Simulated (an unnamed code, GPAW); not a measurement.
**CuSe (model structure) sheet: optical absorption**

Wanted: the polarisability per area and the absorbance of a CuSe (model structure) sheet. The cell was made here by substitution or stacking, whether or not such a phase is known. The cell is first relaxed with the unnamed code.

Program: GPAW 26.7.0. Level of theory: DFT, revPBE, plane-wave PAW (GPAW data sets), scalar-relativistic, RPA, optical limit. Results are calculated unless marked as measured.

## (1) Starting point

The cell holds 4 atoms: 2 Se and 2 Cu. Its edges and angles: a = 3.846 Å, b = 2.966 Å, c = 31.089 Å, α = 90.0°, β = 90.0°, γ = 90.0°. All Te replaced by Se in a single layer of CuTe. Vacuum lies along c. The height across the vacuum is the one that the program set for its solve, not the one typed.

## (2) Relaxation

Spectra hang on bond lengths, so the cell is first brought to its minimum.

This step: DFT, revPBE, plane-wave PAW, default files, scalar-relativistic, relaxation (unnamed code).

input.yaml

```yaml
crystal:
  lattice:
    - [3.84648, 0.0, 0.0]
    - [0.0, 2.9657, 0.0]
    - [0.0, 0.0, 19.8772744]
  atoms:
    - { symbol: Se, position: [0.0, 0.0, 0.40832149] }
    - { symbol: Se, position: [0.5, 0.5, 0.59167851] }
    - { symbol: Cu, position: [0.5, 0.0, 0.48444064] }
    - { symbol: Cu, position: [0.0, 0.5, 0.51555936] }
  periodic: [true, true, false]
kpoints:
  mp_grid: { grid: [6, 8, 1] }
scf:
  occupations: { method: fermi_dirac, width: 0.05 }
hamiltonian:
  xc: revpbe
output:
  forces: true
  stress: true
  write_density: true
  write_potential: true
  elf: true
  volumetric_format: npy
relax:
  f_tol: 0.02
  max_steps: 50
  cell: {}
```

Command:

```console
dft run input.yaml --threads 1 --pin off --max-ram 4096MiB --backend cpu --events-out ev --progress --plain --runs-dir out
```

Numbers of over 12 decimals in the logs are rounded to 6 here.

Log:

```text
Warning: crystal.periodic: the lattice vector that does not repeat stood 0.000° off the slab's normal, 19.877 Å along it as the deck builds it. The run solves the slab on a vector along the normal, 31.089 Å long, with every atom where it was (on the deck's vector they left 16.23 Å outside them, and the widest stretch free of ions among them is 1.51 Å). A fractional position that the run reports is one of the run's ce [...]
crystal.periodic: the lattice vector that does not repeat stood 0.000° off the slab's normal, 19.877 Å along it as the deck builds it. The run solves the slab on a vector along the normal, 31.089 Å long, with every atom where it was (on the deck's vector they left 16.23 Å outside them, and the widest stretch free of ions among them is 1.51 Å). A fractional position that the run reports is one of the run's cell, which [...]
Engine: dft, aarch64-unknown-linux-gnu
Pseudopotentials: kind: paw
Pseudopotential: Se, paw, valence charge 16, recommended cutoff 420 eV (normal), Se.paw
Pseudopotential: Cu, paw, valence charge 19, recommended cutoff 420 eV (normal), Cu.paw
Functional definition: revPBE
  parameter kappa = 1.245
  parameter beta = 0.066725
  exchange = pbe_x(kappa = kappa, mu = beta*pi^2/3)
  correlation = pbe_c(beta = beta)
Crystal: 4 atoms, lattice volume = 354.651 Å³
Basis set: ecut = 420 eV, 6867 PW (Γ), exchange–correlation on 54×40×432 points (8 copies of the dense FFT grid, shifted against one another)
Bands: 42, of which v1, the nominal top of the filled ones, is band 35 counted from 1 (34 counted from 0)
Symmetry: 8 space group operations
Space group: Pmmn (ITA 59), of the structure as read, at distance tolerance 7.1e-5 Å
k-points: 20 of 48
Non-local potential: Se, projectors of the file, l = 0: 2, l = 1: 2, l = 2: 3, l = 3: 1
Non-local potential: Cu, projectors of the file, l = 0: 3, l = 1: 2, l = 2: 3, l = 3: 1
PAW form: soft (Blöchl's): semilocal exchange-correlation on the pseudo side does not see the compensation charge
PAW frozen core: Se, regenerated for the run's functional, and the local potential with it (the file was generated under x = pbe(κ = 0.804, μ = 0.219515), c = pbe(β = 0.066725))
PAW frozen core: Cu, regenerated for the run's functional, and the local potential with it (the file was generated under x = pbe(κ = 0.804, μ = 0.219515), c = pbe(β = 0.066725))
PAW one-centre angular grid: Se, 590 points (default); XC on 64 Gauss nodes
PAW one-centre angular grid: Cu, 590 points (default); XC on 64 Gauss nodes
Initial density: superposition of atomic densities (neutral atoms: chi_scale 0, normalization atom), corrected by the library's trained network
Initial wavefunctions: pseudopotential atomic-orbital guess
Functional: x = revpbe(κ = 1.245, μ = 0.219515), c = pbe(β = 0.066725)
SCF iter   1: F=—  HF=-24204.794152 eV  |F-HF|=—  |Δ(HF+E_count)|=         —  Δρ=2.24e-3  dr2=1.92e-2  ethr=1.77e-3  ⟨swp⟩=13.4  Hψ=5002  notcnv=0  defer=13
preconditioner: auto → LDOS  [metal: Δε(μ)=0.060 eV  Ē_g=8.697 eV  σ=0.050 eV  W_gap=0.29  n_scr=46 (ndim 8)  ℏωp=11.5 eV  f_vac=0.777  D(μ)=1.63/eV (n_scr^D=8)  β→1.0]
SCF iter   2: F=—  HF=-24204.809008 eV  |F-HF|=—  |Δ(HF+E_count)|=   1.49e-2  Δρ=3.94e-3  dr2=4.98e-2  ethr=2.75e-5  ⟨swp⟩=3.8  Hψ=2300  notcnv=0  defer=45
SCF iter   3: F=—  HF=-24204.795882 eV  |F-HF|=—  |Δ(HF+E_count)|=   1.31e-2  Δρ=1.80e-3  dr2=6.36e-3  ethr=2.75e-5  ⟨swp⟩=3.0  Hψ=1846  notcnv=0  defer=45
SCF iter   4: F=—  HF=-24204.794169 eV  |F-HF|=—  |Δ(HF+E_count)|=   1.71e-3  Δρ=3.22e-4  dr2=2.51e-4  ethr=9.08e-6  ⟨swp⟩=3.0  Hψ=1464  notcnv=0  defer=45
SCF iter   5: F=—  HF=-24204.794152 eV  |F-HF|=—  |Δ(HF+E_count)|=   1.76e-5  Δρ=1.31e-4  dr2=4.41e-5  ethr=3.59e-7  ⟨swp⟩=3.1  Hψ=1557  notcnv=0  defer=45
SCF iter   6: F=—  HF=-24204.794061 eV  |F-HF|=—  |Δ(HF+E_count)|=   9.03e-5  Δρ=3.37e-5  dr2=2.89e-6  ethr=6.31e-8  ⟨swp⟩=2.5  Hψ=1351  notcnv=0  defer=45
SCF iter   7: F=—  HF=-24204.794066 eV  |F-HF|=—  |Δ(HF+E_count)|=   4.96e-6  Δρ=8.97e-6  dr2=2.87e-7  ethr=4.13e-9  ⟨swp⟩=2.9  Hψ=1438  notcnv=0  defer=45
SCF iter   8: F=-24204.794067 eV  HF=-24204.794067 eV  |F-HF|=5.91e-8  |Δ(HF+E_count)|=   4.28e-7  Δρ=2.12e-6  dr2=1.34e-8  ethr=1.43e-10  ⟨swp⟩=13.7  Hψ=7201  notcnv=0
SCF 1 converged in 8 iterations: F = -24204.794067 eV  dr2 = 1.34e-8
  greatest PAW one-centre occupation: 1.000 electrons in one spin orbital (limit 2), on the Cu atom at site 3 (counted from 0), in its partial waves of l = 0
relax step   1: F+E_penalty+E_count = -24204.79406673 eV  Δ(F+E_penalty+E_count) = +0.000e0 eV  max|allowed force component| = 3.700e-1 eV/Å  Δτ_max = 0.0000 Å  P = +2.098 N/m  Ω = 354.651 Å³  fix = [c, alpha, beta]  reactions: c +0.000 N/m  (8 SCF iters, dr2 threshold 1.00e-7 eV, accepted)
Crystal: 4 atoms, lattice volume = 358.793 Å³
Basis set: ecut = 420 eV, 6943 PW (Γ), exchange–correlation on 54×40×432 points (8 copies of the dense FFT grid, shifted against one another)
Initial density: handed on by an earlier stage of this run
Initial wavefunctions: those handed on with the density
iter 1 solved again at ethr=9.85e-6 eV; its pass at ethr=3.10e-3 eV (dr2=6.89e-3 eV) is discarded
SCF iter   1: F=—  HF=-24204.845894 eV  |F-HF|=—  |Δ(HF+E_count)|=         —  Δρ=1.83e-3  dr2=7.12e-3  ethr=9.85e-6  ⟨swp⟩=3.1  Hψ=5054  notcnv=0
preconditioner: auto → LDOS  [metal: Δε(μ)=0.011 eV  Ē_g=8.707 eV  σ=0.050 eV  W_gap=0.06  n_scr=46 (ndim 8)  ℏωp=11.4 eV  f_vac=0.778  D(μ)=1.82/eV (n_scr^D=8)  β→1.0]
SCF iter   2: F=—  HF=-24204.845484 eV  |F-HF|=—  |Δ(HF+E_count)|=   4.10e-4  Δρ=1.49e-3  dr2=6.05e-3  ethr=9.85e-6  ⟨swp⟩=2.6  Hψ=1720  notcnv=0
SCF iter   3: F=—  HF=-24204.844162 eV  |F-HF|=—  |Δ(HF+E_count)|=   1.32e-3  Δρ=9.81e-4  dr2=2.08e-3  ethr=8.64e-6  ⟨swp⟩=3.0  Hψ=2010  notcnv=0
SCF iter   4: F=—  HF=-24204.843769 eV  |F-HF|=—  |Δ(HF+E_count)|=   3.92e-4  Δρ=4.63e-4  dr2=4.71e-4  ethr=2.97e-6  ⟨swp⟩=2.2  Hψ=1081  notcnv=0
SCF iter   5: F=—  HF=-24204.843719 eV  |F-HF|=—  |Δ(HF+E_count)|=   5.00e-5  Δρ=1.32e-4  dr2=4.19e-5  ethr=6.73e-7  ⟨swp⟩=3.0  Hψ=1474  notcnv=0
SCF iter   6: F=—  HF=-24204.843659 eV  |F-HF|=—  |Δ(HF+E_count)|=   6.05e-5  Δρ=1.15e-5  dr2=6.75e-7  ethr=5.99e-8  ⟨swp⟩=2.8  Hψ=1573  notcnv=0
SCF iter   7: F=-24204.843663 eV  HF=-24204.843662 eV  |F-HF|=2.74e-7  |Δ(HF+E_count)|=   3.70e-6  Δρ=6.81e-6  dr2=1.25e-7  ethr=5.71e-10  ⟨swp⟩=14.5  Hψ=7461  notcnv=0
SCF 2 converged in 7 iterations: F = -24204.843663 eV  dr2 = 1.25e-7
  Residual-converged pass: ⟨swp⟩=1.0  Hψ=920  notcnv=0  max |occ|·‖R‖ = 7.0e-9 eV (tolerance 1.0e-8 eV)  dr2=1.25e-7  dr2_onsite=4.04e-8  max |Δocc| = 2.0e-11
[...]
relax step   5: F+E_penalty+E_count = -24204.88996037 eV  Δ(F+E_penalty+E_count) = -1.139e-3 eV  max|allowed force component| = 1.434e-2 eV/Å  Δτ_max = 0.0136 Å  P = -0.108 N/m  Ω = 361.913 Å³  energy of the carried Pulay correction = -5.812e-4 eV  fix = [c, alpha, beta]  reactions: c +0.000 N/m  (6 SCF iters, dr2 threshold 1.36e-7 eV, accepted)
[...]
relax step   6: F+E_penalty+E_count = -24204.89044901 eV  Δ(F+E_penalty+E_count) = -4.886e-4 eV  max|allowed force component| = 2.548e-3 eV/Å  Δτ_max = 0.0094 Å  P = -0.020 N/m  Ω = 360.080 Å³  energy of the carried Pulay correction = -4.356e-4 eV  fix = [c, alpha, beta]  reactions: c +0.000 N/m  (7 SCF iters, dr2 threshold 1.64e-8 eV, accepted)
Initial wavefunctions: pseudopotential atomic-orbital guess (no wavefunctions were taken with the density)
iter 1 solved again at ethr=4.31e-6 eV; its pass at ethr=3.10e-3 eV (dr2=3.02e-3 eV) is discarded
SCF iter   1: F=—  HF=-24204.874058 eV  |F-HF|=—  |Δ(HF+E_count)|=         —  Δρ=3.45e-4  dr2=2.24e-5  ethr=4.31e-6  ⟨swp⟩=4.2  Hψ=7163  notcnv=0
eigensolver tolerance schedule: the retry pair's looser diagonalisation over-reported the residual by 134.05 of it (diagonalisation noise at 0.23 of the residual, at the tolerance the schedule requests for it); recorded, not acted on — ethr = c·dr2/N_el stays at c = 1.0e-1
preconditioner: auto → LDOS  [metal: Δε(μ)=0.052 eV  Ē_g=8.513 eV  σ=0.050 eV  W_gap=0.24  n_scr=46 (ndim 8)  ℏωp=11.4 eV  f_vac=0.778  D(μ)=2.17/eV (n_scr^D=10)  β→1.0]
SCF iter   2: F=—  HF=-24204.890762 eV  |F-HF|=—  |Δ(HF+E_count)|=   1.67e-2  Δρ=2.05e-5  dr2=2.19e-5  ethr=3.19e-8  ⟨swp⟩=4.5  Hψ=2605  notcnv=0  defer=8
SCF iter   3: F=—  HF=-24204.890424 eV  |F-HF|=—  |Δ(HF+E_count)|=   3.38e-4  Δρ=3.62e-5  dr2=3.15e-6  ethr=3.12e-8  ⟨swp⟩=2.2  Hψ=1257  notcnv=0  defer=12
SCF iter   4: F=—  HF=-24204.890778 eV  |F-HF|=—  |Δ(HF+E_count)|=   3.54e-4  Δρ=3.10e-5  dr2=2.79e-6  ethr=4.50e-9  ⟨swp⟩=3.2  Hψ=1819  notcnv=0  defer=13
SCF iter   5: F=—  HF=-24204.890813 eV  |F-HF|=—  |Δ(HF+E_count)|=   3.46e-5  Δρ=4.43e-6  dr2=3.63e-8  ethr=3.98e-9  ⟨swp⟩=2.5  Hψ=1291  notcnv=0  defer=13
SCF iter   6: F=—  HF=-24204.890821 eV  |F-HF|=—  |Δ(HF+E_count)|=   8.29e-6  Δρ=7.51e-7  dr2=5.30e-9  ethr=5.19e-11  ⟨swp⟩=3.4  Hψ=1701  notcnv=0  defer=13
SCF iter   7: F=—  HF=-24204.890821 eV  |F-HF|=—  |Δ(HF+E_count)|=   1.99e-7  Δρ=2.37e-7  dr2=3.45e-10  ethr=7.57e-12  ⟨swp⟩=2.9  Hψ=1391  notcnv=0  defer=13
SCF iter   8: F=—  HF=-24204.890821 eV  |F-HF|=—  |Δ(HF+E_count)|=   1.68e-8  Δρ=1.53e-7  dr2=7.95e-11  ethr=1.00e-12  ⟨swp⟩=2.2  Hψ=1192  notcnv=0  defer=13
iter 9 met the thresholds in force, and the SCF goes on: an eigenvalue changes by 1.59 meV, over its tolerance of 1.02 meV (output.eigenvalues, Limitations)
SCF iter   9: F=-24204.890821 eV  HF=-24204.890821 eV  |F-HF|=1.25e-9  |Δ(HF+E_count)|=   1.24e-9  Δρ=6.17e-8  dr2=1.17e-11  ethr=1.00e-12  ⟨swp⟩=15.8  Hψ=5595  notcnv=0
iter 10 met the thresholds in force, and the SCF goes on: an eigenvalue changes by 2.38 meV, over its tolerance of 1.01 meV (output.eigenvalues, Limitations)
SCF iter  10: F=-24204.890821 eV  HF=-24204.890821 eV  |F-HF|=1.93e-9  |Δ(HF+E_count)|=  9.57e-10  Δρ=1.88e-8  dr2=8.58e-13  ethr=1.00e-12  ⟨swp⟩=7.3  Hψ=4481  notcnv=0
Mixer restart at iter 10: flushing history
SCF iter  11: F=-24204.890821 eV  HF=-24204.890821 eV  |F-HF|=5.82e-11  |Δ(HF+E_count)|=   2.49e-9  Δρ=8.11e-8  dr2=2.21e-11  ethr=1.00e-12  ⟨swp⟩=1.0  Hψ=812  notcnv=0  κ⁻¹=1.0e0(r=1)
SCF iter  12: F=-24204.890821 eV  HF=-24204.890821 eV  |F-HF|=4.73e-11  |Δ(HF+E_count)|=  7.64e-11  Δρ=8.44e-9  dr2=2.11e-13  ethr=1.00e-12  ⟨swp⟩=7.2  Hψ=4296  notcnv=0
SCF 7 converged in 12 iterations: F = -24204.890821 eV  dr2 = 2.11e-13
relax step   7: F+E_penalty+E_count = -24204.89082128 eV  Δ(F+E_penalty+E_count) = -3.723e-4 eV  max|allowed force component| = 2.580e-3 eV/Å  Δτ_max = 0.0000 Å  P = -0.028 N/m  Ω = 360.080 Å³  fix = [c, alpha, beta]  reactions: c +0.000 N/m  stress off target by 3.33e-2 N/m on what of the cell is left free  SCF on the basis re-selected at this cell (its energy is not comparable with the rows above)  (12 SCF iters)
basis re-selected at this cell: Δ(F+E_penalty+E_count) = -3.723e-4 eV, ΔP = -0.008 N/m vs the last step (what re-selecting the basis moved, of the pressure what is left beyond the Pulay correction that the steps carried, after the strain that the cell walked since its last selection, with what the two solves' SCF thresholds leave and, on support functions, any second-order correction that the steps lacked; it is no m [...]
WARN: The output density's exchange-correlation potential varies sharply where the density is thin. Do not read a vacuum level from v_tot or v_xc, or from such a field of the output density. On a cell that repeats whose density bears no net charge and no dipole along the vacuum's axis use v_es (v_loc + v_h of the components); under efield.dipole_correction with no amplitude use v_es + v_field, which holds any externa [...]
SCF converged after 12 iterations
an eigenvalue changed by more than its tolerance at an iteration that met the thresholds in force, so the SCF went on 2 times, its first undamped step at iteration 10: the last check found none over its tolerance
Free energy (F): -24204.890821 eV
Harris-Foulkes:  -24204.890821 eV  (|F-HF|=4.73e-11)
Internal energy: -24204.873309 eV  (E = F + TS)
E sigma→0 (E₀):  -24204.882065 eV
Entropy (-TS):   -0.017512 eV (-4.378 meV/atom)
Fermi energy:    -5.065635 eV
--- Per-component energies (eV) ---
  E_band       = -2727.969240
  E_kinetic    = 832.230836
  E_local      = -252221.946092  (includes V_loc(G=0)·N_el)
  E_nonlocal   = -400.987750
  E_hartree    = 124984.002179
  E_xc         = -384.636121
  E_vxc        = -422.880591  (∫ρ·V_xc dr)
  E_paw        = -7174.642087  (= ΣΔE_a)
  E_vpaw       = -482.389352  (= ΣTr[D̂ρ^β])
  E_aug_tail   = -0.000594  (compensation charges beyond the density's cutoff)
  E_ewald      = 110161.561086
  E_core_change = -0.454765  (= ΣΔE_core)
  E_smearing   = -0.017512  (= −TS)
  E_closure    = 0.000000  (closes the sum)
  Σ components = -24204.890821   (vs F -24204.890821, Δ=0.00e0)
--- Forces (eV/Å), atoms counted from 1 ---
  atom   1  Se     0.00000000    -0.00000000     0.00258033
  atom   2  Se     0.00000000     0.00000000    -0.00258033
  atom   3  Cu    -0.00000000     0.00000000     0.00015776
  atom   4  Cu    -0.00000000     0.00000000    -0.00015776
  max |Σ_I F_I| component: 1.28e-28 eV/Å
--- 2D stress c σ (N/m, compression-positive) ---
       -0.033326       0.000000       0.000000
        0.000000      -0.022628       0.000000
        0.000000       0.000000       0.000000
  P = ½ c Tr σ = -0.0280 N/m
--- Band table (eV; the first three rows and the last of 20) ---
  k-point 0: bands = [... 31 lower, -6.5199, -6.1615, -5.0183, -3.2544, -2.8497, -2.3204, -2.2217, -0.4410, ... 3 higher]
  k-point 1: bands = [... 31 lower, -6.2312, -6.0199, -4.9456, -4.3929, -3.8621, -2.9520, -2.1139, -0.1792, ... 3 higher]
  k-point 2: bands = [... 31 lower, -6.4594, -5.7995, -5.7063, -5.6078, -4.7530, -2.4922, -1.4917, 0.4258, ... 3 higher]
  k-point 19: bands = [... 31 lower, -6.7359, -6.4044, -6.4044, -6.1300, -6.1300, -1.7462, -1.7462, -0.6276, ... 3 higher]
  the weakly bound empty levels are not read free of the cell's end (no_gap_told)
--- Relaxed structure (6 steps of the walk, 6 accepted, 1 SCFs on fresh bases) ---
  F+E_penalty+E_count = -24204.89082128 eV   max|allowed force component| = 2.580e-3 eV/Å   (the final SCF, on the basis selected at the relaxed cell)
  cell:  # Å, volume = 360.0802 Å³
    - [3.998713, 0.0, 0.0]
    - [0.0, 2.896466, 0.0]
    - [0.0, 0.0, 31.089276]
  atoms:
    - { symbol: Se, position: [0.0, 0.0, 0.260661] }
    - { symbol: Se, position: [0.500000, 0.500000, 0.378701] }
    - { symbol: Cu, position: [0.500000, 0.0, 0.305527] }
    - { symbol: Cu, position: [0.0, 0.500000, 0.333834] }
```

Wall time 2 min (1 thread of Arm Neoverse V2, shared host); peak memory 0.64 GiB.

With the open boundary the program solves in a cell lengthened to 31.1 Å along the normal; volumes below are of that cell.

Step by step:

```
step  energy less that of the first step (eV)  largest force component (eV/Å)  volume (Å³)
   1                                   0.0000                          0.3700       354.65
   2                                  -0.0496                          0.2961       358.79
   3                                  -0.0923                          0.0909       362.10
   4                                  -0.0948                          0.0466       362.66
   5                                  -0.0959                          0.0143       361.91
   6                                  -0.0964                          0.0025       360.08
  7*                                  -0.0968                          0.0026       360.08
```

Relaxation steps marked * repeat the geometry before them on a plane-wave basis chosen anew for their cell, so energy and pressure can jump there.

The run keeps the 8 symmetry operations that it works with, so distortions that break them were not tested.

```
cell as run  before  after  change
      a (Å)   3.846  3.999  +4.0 %
      b (Å)   2.966  2.896  -2.3 %
```

The atoms that moved most (Å, along periodic axes as changes of fractional coordinates times the final cell, across vacuum about the mean position):

```
atom     dx     dy      dz  length
 Cu3  0.000  0.000  -0.131   0.131
 Cu4  0.000  0.000   0.131   0.131
 Se2  0.000  0.000   0.013   0.013
 Se1  0.000  0.000  -0.013   0.013
```

Final coordinates:

```xyz
4
Lattice="3.9987 0.0000 0.0000 0.0000 2.8965 0.0000 0.0000 0.0000 31.0893" Properties=species:S:1:pos:R:3
Se    0.0000    0.0000    8.1037
Se    1.9994    1.4482   11.7735
Cu    1.9994    0.0000    9.4986
Cu    0.0000    1.4482   10.3787
```

The relaxation ends with a largest force component of 0.0026 eV/Å.

[end of part 1 of 3]

[Machine, clock and banner lines and Python warnings are left out of the logs.]

[Logs are printed without paths, hosts, clocks, repeated set-up lines and the standing remarks that a program may print on its own settings, such as how far it seeks lower states.]

[Hosts, paths, dates, database ids (printed as entryN), source tags and the programs' standing remarks are cut or masked in the printed files.]
